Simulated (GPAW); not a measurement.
## CaSi3Ir: which magnetic order is lowest

A self-consistent run ends on one state, which hangs on the start. Several orders of CaSi3Ir are started in GPAW and their energies compared.

Main program and level: GPAW 26.7.0; PBE; plane waves with GPAW's PAW setups, scalar-relativistic.

This is a report of a sequence of runs, with most program output left out.

### Step 1. Starting point

It takes space group I4mm (No. 107, tetragonal). The conventional cell has a = 4.189 Å, b = 4.189 Å, c = 9.887 Å, α = 90.00°, β = 90.00°, γ = 90.00°. Ca has 12 Si at 3.10 to 3.31 Å and 4 Ir at 3.30 Å nearest. Nearest to Si lie 1 Ir at 2.35 Å and 4 Si at 2.57 Å and 4 Ca at 3.10 Å. Si has 2 Ir at 2.37 Å and 6 Si at 2.57 to 2.96 Å and 4 Ca at 3.17 to 3.31 Å nearest. Nearest to Ir lie 5 Si at 2.35 to 2.37 Å and 4 Ca at 3.30 Å. Farther neighbours are not listed.

The cell comes from a database of computed structures and need not be the stable phase.

### Step 2. Run 1 (ferro +)

Parallel moments need no larger cell; this start tests for a ferromagnetic state only.

The input, order1.py:

```python
import json
import numpy as np
from ase import Atoms
from ase.parallel import paropen, parprint
from gpaw import GPAW

atoms = Atoms(['Ca', 'Si', 'Si', 'Si', 'Ir'],
    cell=[[-2.0945033, 2.0945033, 4.94328244],
         [2.0945033, -2.0945033, 4.94328244],
         [2.0945033, 2.0945033, -4.94328244]],
    scaled_positions=[[0.99997465, 0.99997465, 0.0],
         [0.40895194, 0.40895194, 0.0],
         [0.25904259, 0.75904259, 0.5],
         [0.75904259, 0.25904259, 0.5],
         [0.64711824, 0.64711824, 0.0]],
    pbc=True,
    magmoms=[0.0, 0.0, 0.0, 0.0, 1.0])
atoms.calc = GPAW(mode={'name': 'pw', 'ecut': 550},
    xc='PBE',
    kpts={'size': (10, 10, 10), 'gamma': True},
    occupations={'name': 'fermi-dirac', 'width': 0.05},
    convergence={'density': 1e-05, 'energy': 1e-05},
    maxiter=200,
    symmetry={'tolerance': 1e-4},
    txt='order1.txt')
e = atoms.get_potential_energy(force_consistent=True)
res = {'free_energy': e, 'energy_sigma0': atoms.get_potential_energy(), 'fermi_energy': atoms.calc.get_fermi_level()}
res['moments'] = atoms.get_magnetic_moments().tolist()
res['total'] = atoms.get_magnetic_moment()
parprint('site moments (muB):', np.round(res['moments'], 3))
parprint(f"total moment: {res['total']:.3f} muB")
parprint(f'free energy: {e:.6f} eV')
atoms.calc.write('order1.gpw')
n = atoms.calc.get_pseudo_density()
up, down = (atoms.calc.get_pseudo_density(spin=i) for i in (0, 1))
np.savez('grids.npz', density=n, spin=up - down)
with paropen('results.json', 'w') as f:
    json.dump(res, f)
```

On the command line:

```bash
$ OMP_NUM_THREADS=1 mpirun -n 4 gpaw python order1.py > order1.log
```

Run time: 86 s. Hardware: 4 MPI ranks of Arm Neoverse V1, shared host; peak memory 1.1 GiB; 5.7 min of CPU time.

The spin moment in the augmentation sphere vanishes on all atoms.

Read from the output:

* final state: non-magnetic

After 13 cycles the seed has died away: no moment is left.

### Step 3. Start 2: antiferro q=(0,1/2,0) +-

An opposed order shows whether the pairs that it reverses prefer unlike signs.

This order needs a doubled cell of 10 atoms. Its mesh is chosen so that both cells sample the same points.

The input, order2.py:

```python
import json
import numpy as np
from ase import Atoms
from ase.parallel import paropen, parprint
from gpaw import GPAW

atoms = Atoms(['Ca', 'Ca', 'Si', 'Si', 'Si', 'Si', 'Si', 'Si', 'Ir', 'Ir'],
    cell=[[-2.0945033, 2.0945033, 4.94328244],
         [4.1890066, -4.1890066, 9.88656488],
         [2.0945033, 2.0945033, -4.94328244]],
    scaled_positions=[[0.99997465, 0.49998732, 0.0],
         [0.99997465, 0.99998732, 0.0],
         [0.40895194, 0.20447597, 0.0],
         [0.40895194, 0.70447597, 0.0],
         [0.25904259, 0.3795213, 0.5],
         [0.25904259, 0.8795213, 0.5],
         [0.75904259, 0.1295213, 0.5],
         [0.75904259, 0.6295213, 0.5],
         [0.64711824, 0.32355912, 0.0],
         [0.64711824, 0.82355912, 0.0]],
    pbc=True,
    magmoms=[0.0, 0.0, 0.0, 0.0, 0.0, 0.0, 0.0, 0.0, 1.0, -1.0])
atoms.calc = GPAW(mode={'name': 'pw', 'ecut': 550},
    xc='PBE',
    kpts={'size': (10, 5, 10), 'gamma': True},
    occupations={'name': 'fermi-dirac', 'width': 0.05},
    convergence={'density': 1e-05, 'energy': 1e-05},
    maxiter=200,
    symmetry={'tolerance': 1e-4},
    txt='order2.txt')
e = atoms.get_potential_energy(force_consistent=True)
res = {'free_energy': e, 'energy_sigma0': atoms.get_potential_energy(), 'fermi_energy': atoms.calc.get_fermi_level()}
res['moments'] = atoms.get_magnetic_moments().tolist()
res['total'] = atoms.get_magnetic_moment()
parprint('site moments (muB):', np.round(res['moments'], 3))
parprint(f"total moment: {res['total']:.3f} muB")
parprint(f'free energy: {e:.6f} eV')
atoms.calc.write('order2.gpw')
n = atoms.calc.get_pseudo_density()
up, down = (atoms.calc.get_pseudo_density(spin=i) for i in (0, 1))
np.savez('grids.npz', density=n, spin=up - down)
with paropen('results.json', 'w') as f:
    json.dump(res, f)
```

On the command line:

```bash
$ OMP_NUM_THREADS=1 mpirun -n 4 gpaw python order2.py > order2.log
```

Run time: 19 min. Hardware: 4 MPI ranks; peak memory 3.8 GiB.

The spin moment in the augmentation sphere vanishes on all atoms.

Read from the output:

| Property | Result |
| --- | --- |
| final state | non-magnetic |

It ends in the same state without moments as the first start; the 0.078 meV between them is numerical noise.

### Step 4. Start 3: no spin polarisation

This run holds no moments, which gives a state to set the others against.

The input, nospin.py:

```python
import json
import numpy as np
from ase import Atoms
from ase.parallel import paropen, parprint
from gpaw import GPAW

atoms = Atoms(['Ca', 'Si', 'Si', 'Si', 'Ir'],
    cell=[[-2.0945033, 2.0945033, 4.94328244],
         [2.0945033, -2.0945033, 4.94328244],
         [2.0945033, 2.0945033, -4.94328244]],
    scaled_positions=[[0.99997465, 0.99997465, 0.0],
         [0.40895194, 0.40895194, 0.0],
         [0.25904259, 0.75904259, 0.5],
         [0.75904259, 0.25904259, 0.5],
         [0.64711824, 0.64711824, 0.0]],
    pbc=True)
atoms.calc = GPAW(mode={'name': 'pw', 'ecut': 550},
    xc='PBE',
    kpts={'size': (10, 10, 10), 'gamma': True},
    occupations={'name': 'fermi-dirac', 'width': 0.05},
    convergence={'density': 1e-05, 'energy': 1e-05},
    maxiter=200,
    symmetry={'tolerance': 1e-4},
    txt='nospin.txt')
e = atoms.get_potential_energy(force_consistent=True)
res = {'free_energy': e, 'energy_sigma0': atoms.get_potential_energy(), 'fermi_energy': atoms.calc.get_fermi_level()}
parprint(f'free energy: {e:.6f} eV')
atoms.calc.write('nospin.gpw')
with paropen('results.json', 'w') as f:
    json.dump(res, f)
```

On the command line:

```bash
$ OMP_NUM_THREADS=1 mpirun -n 4 gpaw python nospin.py > nospin.log
```

It took 43 s on 4 MPI ranks; peak memory 0.99 GiB; 2.8 min of CPU time.

Read from the output:

| Quantity | Value |
| --- | --- |
| final state | non-magnetic (no spin polarisation) |

It ends in the same state without moments as the first start; the 1.6e-6 meV between them is numerical noise.

### Step 5. Energies of the orders

These are free energies at a smearing of 0.05 eV, so its entropy term is in the differences. They are divided by the number of seeded atoms, so that cells of unlike size compare. Wavevectors q in the names are fractions of the reciprocal vectors of the first run's cell.

Orders:

| start | final state | typed order kept | energy over the lowest (meV a seeded atom) | largest site moment (μB) | net moment (μB a primitive cell) | mesh matched | CPU time (s) |
| --- | --- | --- | --- | --- | --- | --- | --- |
| ferro + | non-magnetic | no | 0.07778 | 0 | 0 | yes | 343.6 |
| antiferro q=(0,1/2,0) +- | non-magnetic | no | 0 | 0 | 0 | yes | 4627 |
| no spin polarisation | non-magnetic | - | 0.07778 | 0 | 0 | yes | 170.2 |

### Step 6. Outcome

| Item | Value |
| --- | --- |
| lowest state found | non-magnetic (typed antiferro q=(0,1/2,0) +-) |
| largest site moment | 0 μB |

In words: The lowest state carries no moment above 0.15 μB, and no start kept one. This is the lowest of 3 finished starts, no proof of the ground state.

[Logs and program files are shortened in this print: banners, set-up blocks, solver, clock and traceback lines can be left out without a mark of their own.]

[Logs are printed without paths, hosts, clocks, repeated set-up lines and the standing remarks that a program may print on its own settings, such as how far it seeks lower states.]

[Hosts, paths, dates, database ids (printed as entryN), source tags and the programs' standing remarks are cut or masked in the printed files.]

[Where a cell is said to come from a database of computed structures, the database is the Materials Project.]
